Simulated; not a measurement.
## ZnS2 (Pa-3): G0W0 under other settings

A base run on ZnS2 (Pa-3), then changed inputs.

Program: an electronic-structure code. Level of theory: G0W0 on LDA, plane waves, PAW. Results are calculated unless marked as measured.

**1. Set-up**

It takes space group Pa-3 (No. 205, cubic). The conventional cell has a = 5.945 Å, b = 5.945 Å, c = 5.945 Å, α = 90.00°, β = 90.00°, γ = 90.00°. Nearest to Zn lie 6 S at 2.52 Å. S has 1 S at 2.06 Å and 3 Zn at 2.52 Å nearest. Farther neighbours and most contacts between anions are not listed.

As a file:

```cif
data_structure
_symmetry_space_group_name_H-M 'P 1'
_symmetry_Int_Tables_number 1
_cell_length_a 5.9454
_cell_length_b 5.9454
_cell_length_c 5.9454
_cell_angle_alpha 90.000
_cell_angle_beta 90.000
_cell_angle_gamma 90.000
_cell_volume 210.16
loop_
_atom_site_label
_atom_site_type_symbol
_atom_site_fract_x
_atom_site_fract_y
_atom_site_fract_z
_atom_site_occupancy
Zn1 Zn 0.50000 0.50000 0.00000 1
Zn2 Zn 0.50000 0.00000 0.50000 1
Zn3 Zn 0.00000 0.50000 0.50000 1
Zn4 Zn 0.00000 0.00000 0.00000 1
S5 S 0.10025 0.89975 0.39975 1
S6 S 0.89975 0.39975 0.10025 1
S7 S 0.39975 0.10025 0.89975 1
S8 S 0.60025 0.60025 0.60025 1
S9 S 0.89975 0.10025 0.60025 1
S10 S 0.10025 0.60025 0.89975 1
S11 S 0.60025 0.89975 0.10025 1
S12 S 0.39975 0.39975 0.39975 1
```

The cell and positions are those that the Materials Project relaxed with its own functionals (PBE, PBE+U or r2SCAN), kept fixed. The default PAW set here is soft_2. Its files were made with PBE.

**2. The base run: 2×2×2 mesh, 158 empty bands, screening to 48 eV**

G0W0 replaces the xc potential by the self-energy, built once from these orbitals. Only a window of levels is corrected, while the sums run over the empty bands that the input names.

input.yaml

```yaml
crystal:
  lattice:
    - [5.94543046, 0.0, 0.0]
    - [0.0, 5.94543046, 0.0]
    - [0.0, 0.0, 5.94543046]
  atoms:
    - { symbol: Zn, position: [0.5, 0.5, 0.0] }
    - { symbol: Zn, position: [0.5, 0.0, 0.5] }
    - { symbol: Zn, position: [0.0, 0.5, 0.5] }
    - { symbol: Zn, position: [0.0, 0.0, 0.0] }
    - { symbol: S, position: [0.10024639, 0.89975361, 0.39975361] }
    - { symbol: S, position: [0.89975361, 0.39975361, 0.10024639] }
    - { symbol: S, position: [0.39975361, 0.10024639, 0.89975361] }
    - { symbol: S, position: [0.60024639, 0.60024639, 0.60024639] }
    - { symbol: S, position: [0.89975361, 0.10024639, 0.60024639] }
    - { symbol: S, position: [0.10024639, 0.60024639, 0.89975361] }
    - { symbol: S, position: [0.60024639, 0.89975361, 0.10024639] }
    - { symbol: S, position: [0.39975361, 0.39975361, 0.39975361] }
kpoints:
  mp_grid: { grid: [2, 2, 2] }
hamiltonian:
  xc: lda
scf:
  occupations: { method: fixed }
gw:
  n_empty_bands: 158
  ecut_chi: 48
  qp_bands: [v4, c4]
  qp_kpoints: band_edges
  screening: { model: contour_deformation }
```

Started as:

```console
$ dft run input.yaml --threads 24 --pin off --max-ram 82944MiB --backend cuda --events-out ev --progress --plain --runs-dir out --devices 1 --max-vram 78GiB
```

Numbers of over 12 decimals in the logs are rounded to 6 here.

Log:

```text
GPUs: using 1 of 1 available (devices: 1).
Engine: dft, aarch64-unknown-linux-gnu
Pseudopotentials: kind: paw
Pseudopotential: Zn, paw, valence charge 12, recommended cutoff 420 eV (normal), Zn.paw
Pseudopotential: S, paw, valence charge 6, recommended cutoff 420 eV (normal), S.paw
Functional definition: SPW92
  exchange = slater_x
  correlation = pw_c
device memory: the entry about to start is reckoned to put 4.0 GiB on a device that reports 182.5 GiB free (of which the cap on the GPU budget leaves the run 78.0 GiB)
GPU FFT provider: cuFFT
GPU libraries: cuBLAS 13.8.1, cuFFT 12.4.0, cuSOLVER 12.3.2
GPU matrix products: emulated (plane waves: as basis.precision tells), large ones in fixed point in workspaces of 1.00 GiB
Crystal: 12 atoms, lattice volume = 210.160 Å³
Basis set: ecut = 420 eV, 4067 PW (Γ)
Bands: 60, of which v1, the nominal top of the filled ones, is band 48 counted from 1 (47 counted from 0)
Symmetry: 24 space group operations
Space group: Pa-3 (ITA 205), of the structure as read, at distance tolerance 5.9e-5 Å
k-points: 4 of 8
Non-local potential: Zn, projectors of the file, l = 0: 2, l = 1: 2, l = 2: 3, l = 3: 1
Non-local potential: S, projectors of the file, l = 0: 2, l = 1: 2, l = 2: 2
PAW form: soft (Blöchl's): semilocal exchange-correlation on the pseudo side does not see the compensation charge
PAW frozen core: Zn, regenerated for the run's functional, and the local potential with it (the file was generated under x = pbe(κ = 0.804, μ = 0.219515), c = pbe(β = 0.066725))
PAW frozen core: S, regenerated for the run's functional, and the local potential with it (the file was generated under x = pbe(κ = 0.804, μ = 0.219515), c = pbe(β = 0.066725))
PAW one-centre angular grid: Zn, 590 points (default); XC on 64 Gauss nodes
PAW one-centre angular grid: S, 110 points (default); XC on 64 Gauss nodes
Initial density: superposition of atomic densities (neutral atoms: chi_scale 0, normalization atom), corrected by the library's trained network
Initial wavefunctions: pseudopotential atomic-orbital guess
GPU buffer pool allocated for 64000 grid points (all kernels)
GPU transforms: local potential and band sums: pruned to the plane-wave sphere, on 40×40×40
Functional: x = slater, c = lda
SCF iter   1: F=—  HF=-19946.332267 eV  |F-HF|=—  |Δ(HF+E_count)|=         —  Δρ=6.79e-3  dr2=8.00e-2  ethr=1.77e-3  ⟨swp⟩=5.2  Hψ=939  notcnv=0  defer=34
preconditioner: auto → Resta (q_TF=auto, 2.394 Å⁻¹)  ε∞=7.1  [insulator: Δε(μ)=1.618 eV  Ē_g=10.195 eV  n_scr=56 (ndim 8)  ℏωp=25.1 eV  f_vac=0.000  ε∞_Penn≈7.1]
SCF iter   2: F=—  HF=-19946.312530 eV  |F-HF|=—  |Δ(HF+E_count)|=   1.97e-2  Δρ=3.30e-3  dr2=2.21e-2  ethr=8.33e-5  ⟨swp⟩=3.0  Hψ=464  notcnv=0  defer=36
[...]
NSCF: frozen V_eff on 4 k-points
G₀W₀ screening: q 1/4
[... further progress lines ...]
SCF converged after 7 iterations
Free energy (F): -19946.305837 eV
Harris-Foulkes:  -19946.305837 eV  (|F-HF|=1.80e-9)
Internal energy: -19946.305837 eV  (E = F + TS)
E sigma→0 (E₀):  -19946.305837 eV
Fermi energy:    7.937155 eV
--- Per-component energies (eV) ---
  E_band       = 116.685207
  E_kinetic    = 1383.925104
  E_local      = -8192.238953  (includes V_loc(G=0)·N_el)
  E_nonlocal   = 2712.152437
  E_hartree    = 3389.050882
  E_xc         = -1309.804059
  E_vxc        = -913.452817  (∫ρ·V_xc dr)
  E_paw        = -11584.323699  (= ΣΔE_a)
  E_vpaw       = -1651.799791  (= ΣTr[D̂ρ^β])
  E_aug_tail   = -0.001438  (compensation charges beyond the density's cutoff)
  E_ewald      = -6352.520257
  E_core_change = 7.454146  (= ΣΔE_core)
  E_smearing   = -0.000000  (= −TS)
  E_closure    = 0.000000  (closes the sum)
  Σ components = -19946.305837   (vs F -19946.305837, Δ=0.00e0)
--- Band table (eV) ---
  k-point 0: bands = [... 44 lower, 7.2139, 7.2139, 7.9372, 7.9372, 9.5717, 10.0776, 10.7091, 10.7091, ... 8 higher]
  k-point 1: bands = [... 44 lower, 6.1030, 6.1030, 7.7150, 7.7150, 9.7446, 9.7446, 9.8002, 9.8002, ... 8 higher]
  k-point 2: bands = [... 44 lower, 6.2640, 6.2640, 6.2640, 6.2640, 9.6002, 9.6002, 9.6002, 9.6002, ... 8 higher]
  k-point 3: bands = [... 44 lower, 5.5703, 5.5703, 5.5703, 5.5703, 9.7672, 9.7672, 9.7672, 9.7672, ... 8 higher]
--- G₀W₀: contour deformation, 6 samples at zero and on the imaginary axis and 1 off it, 8 q-points, 158 empty bands' worth ---
  eigenvalues of the whole cell's RPA ε∞ on this k-mesh (on a slab, of 1 + 4πα/V) = 9.7222, 9.7222, 9.7222; static W/v taken at q = 0 is 0.102857
  bands read: the sum over 206 bands ends inside a degenerate multiplet in 3 slots, whose members it reads at an even weight; the widest, k=2: bands 205 to 208 (counted from 1) at 2/4 each
  gw.qp_kpoints: band_edges: 4 of 4 stored k-points solved, in 1 pass; an edge of the gap read off the rows below is read off those points alone
    ik  band        ε_KS         Σx   Σc(E_QP)       V_xc       Z   E_QP_lin       E_QP  E_QP is
     0    45      7.2139   -21.1991     2.7269   -18.3129  0.7594     7.0542     7.0546  root
     0    46      7.2139   -21.1991     2.7269   -18.3129  0.7594     7.0542     7.0546  root
     0    47      7.9372   -21.7102     2.6839   -18.9695  0.7629     7.8804     7.8804  root
     0    48      7.9372   -21.7102     2.6839   -18.9695  0.7629     7.8804     7.8804  root
     0    49      9.5717    -8.6448    -4.1888   -13.8342  0.7624    10.5950    10.5723  root
     0    50     10.0776   -10.7043    -4.1965   -16.1628  0.7762    11.3772    11.3396  root
     0    51     10.7091   -10.2869    -4.5574   -15.9788  0.7365    11.8651    11.8436  root
     0    52     10.7091   -10.2869    -4.5574   -15.9788  0.7365    11.8651    11.8436  root
[...]
3    49      9.7672    -9.5993    -3.9799   -14.6200  0.7746    10.8304    10.8080  root
     3    50      9.7672    -9.5993    -3.9799   -14.6200  0.7746    10.8304    10.8080  root
     3    51      9.7672    -9.5993    -3.9799   -14.6200  0.7746    10.8304    10.8080  root
     3    52      9.7672    -9.5993    -3.9799   -14.6200  0.7746    10.8304    10.8080  root
```

The job ended after 1.6 s (1 × NVIDIA GB200 (shared by 2 runs) with 24 threads of Arm Neoverse V2, shared host; peak memory 1.2 GiB).

Numbers from this step:

```yaml
bands_summed: 206
rpa_eps_infinity_on_this_mesh_eigenvalues: 9.722, 9.722, 9.722
plane_waves_in_the_screening_matrix: 171
q_points_in_the_mesh: 8
g0w0_gap_on_the_mesh: 2.692 eV
k_of_the_valence_top: 0, 0, 0
k_of_the_conduction_bottom: 0, 0, 0
starting_gap_on_the_mesh: 1.635 eV
z_at_the_valence_top: 0.7629
z_at_the_conduction_bottom: 0.7624
least_direct_g0w0_gap_on_the_computed_points: 2.692 eV
```

The gap on the mesh goes from 1.63 eV to 2.69 eV, a correction of +1.06 eV. Between the two edge states, bare exchange in place of the xc potential would open the gap by 7.93 eV, and correlation takes back 6.87 eV.

**3. Variant: no symmetry**

input.yaml, as its differences from that of step 2:

```diff
@@ -18,2 +18,3 @@
     - { symbol: S, position: [0.39975361, 0.39975361, 0.39975361] }
+  symmetry: { detect: false }
 kpoints:
@@ -25,4 +26,4 @@
 gw:
-  n_empty_bands: 158
-  ecut_chi: 48
+  n_empty_bands: 221
+  ecut_chi: 60
   qp_bands: [v4, c4]
```

Log:

```text
GPUs: using 1 of 1 available (devices: 1).
[...]
Crystal: 12 atoms, lattice volume = 210.160 Å³
Basis set: ecut = 420 eV, 4067 PW (Γ)
Bands: 60, of which v1, the nominal top of the filled ones, is band 48 counted from 1 (47 counted from 0)
Symmetry: 1 space group operations
k-points: 8
[...]
SCF iter   1: F=—  HF=-19946.332132 eV  |F-HF|=—  |Δ(HF+E_count)|=         —  Δρ=6.79e-3  dr2=8.00e-2  ethr=1.77e-3  ⟨swp⟩=5.4  Hψ=1805  notcnv=0  defer=66
[...]
SCF iter   7: F=-19946.305837 eV  HF=-19946.305837 eV  |F-HF|=2.07e-8  |Δ(HF+E_count)|=   2.07e-7  Δρ=3.95e-6  dr2=3.63e-8  ethr=1.04e-10  ⟨swp⟩=13.0  Hψ=2177  notcnv=0
SCF 1 converged in 7 iterations: F = -19946.305837 eV  dr2 = 3.63e-8
[...]
NSCF: frozen V_eff on 8 k-points
[...]
G₀W₀ screening: q 1/8
[... further progress lines ...]
SCF converged after 7 iterations
Free energy (F): -19946.305837 eV
[...]
Internal energy: -19946.305837 eV  (E = F + TS)
E sigma→0 (E₀):  -19946.305837 eV
Fermi energy:    7.937157 eV
[...]
0    52     10.7091   -10.2869    -4.6710   -15.9788  0.7344    11.7449    11.7300  root
     1    45      6.1030   -20.5287     2.8731   -17.4775  0.7516     5.9253     5.9250  root
     1    46      6.1030   -20.5287     2.8731   -17.4775  0.7516     5.9253     5.9250  root
     1    47      7.7150   -20.9845     2.5080   -18.3555  0.7594     7.5938     7.5941  root
     1    48      7.7150   -20.9845     2.5080   -18.3555  0.7594     7.5938     7.5941  root
     1    49      9.7446   -10.1632    -4.1721   -15.2373  0.7647    10.6637    10.6465  root
     1    50      9.7446   -10.1632    -4.1721   -15.2373  0.7647    10.6637    10.6465  root
     1    51      9.8002    -9.7946    -4.1816   -14.8514  0.7631    10.6922    10.6754  root
[...]
7    49      9.7672    -9.5993    -4.1024   -14.6200  0.7730    10.7018    10.6854  root
     7    50      9.7672    -9.5993    -4.1024   -14.6200  0.7730    10.7018    10.6854  root
     7    51      9.7672    -9.5993    -4.1024   -14.6200  0.7730    10.7018    10.6854  root
     7    52      9.7672    -9.5993    -4.1024   -14.6200  0.7730    10.7018    10.6854  root
```

The job ended after 2.3 s (1 × NVIDIA GB200 (shared by 2 runs) with 24 threads; peak memory 1.4 GiB; 7.3 s of CPU time).

The G0W0 gap on the mesh is 2.676 eV.

Against the base:

| setting | base | variant |
| --- | --- | --- |
| empty bands | 158 | 221 |
| screening cutoff (eV) | 48 | 60 |
| symmetry detection | - | false |

| quantity | variant | base |
| --- | --- | --- |
| starting gap on the mesh | 1.634 | 1.635 |
| G0W0 gap on the mesh | 2.676 | 2.692 |
| least direct G0W0 gap on the computed points | 2.676 | 2.692 |
| Z at the valence top | 0.760 | 0.763 |
| Z at the conduction bottom | 0.761 | 0.762 |

**4. Summary of results**

```json
{
  "base": "2.69 eV, 1.6 s",
  "no symmetry": "2.68 eV, 2.3 s"
}
```

What this shows: No symmetry: the gap moves by −0.02 eV. The variant differs from the base in empty bands, screening cutoff and symmetry detection together, so the change can't be laid to one of them. Symmetry itself changes the cost, not the physics. All runs here use a coarse mesh and modest cutoffs; they test settings and are not final values. The 2×2×2 mesh is coarse for this cell (its supercell is 12 Å along the shortest edge). The RPA ε∞ on it, from the LDA start, is 9.72; such meshes misread the long-range screening, most where the gap is narrow.

[Paths, hosts, dates, memory and timing lines, banners, echoed tables and standing remarks are left out of the program output.]

[Logs are printed without paths, hosts, clocks, repeated set-up lines and the standing remarks that a program may print on its own settings, such as how far it seeks lower states.]

[Runs of the session that timed out or met a known fault of the program may be left out.]

[Cells called generated may have been cut or substituted from an entry of the Crystallography Open Database or the Materials Project.]

[Hosts, paths, dates, database ids (printed as entryN), source tags and the programs' standing remarks are cut or masked in the printed files.]
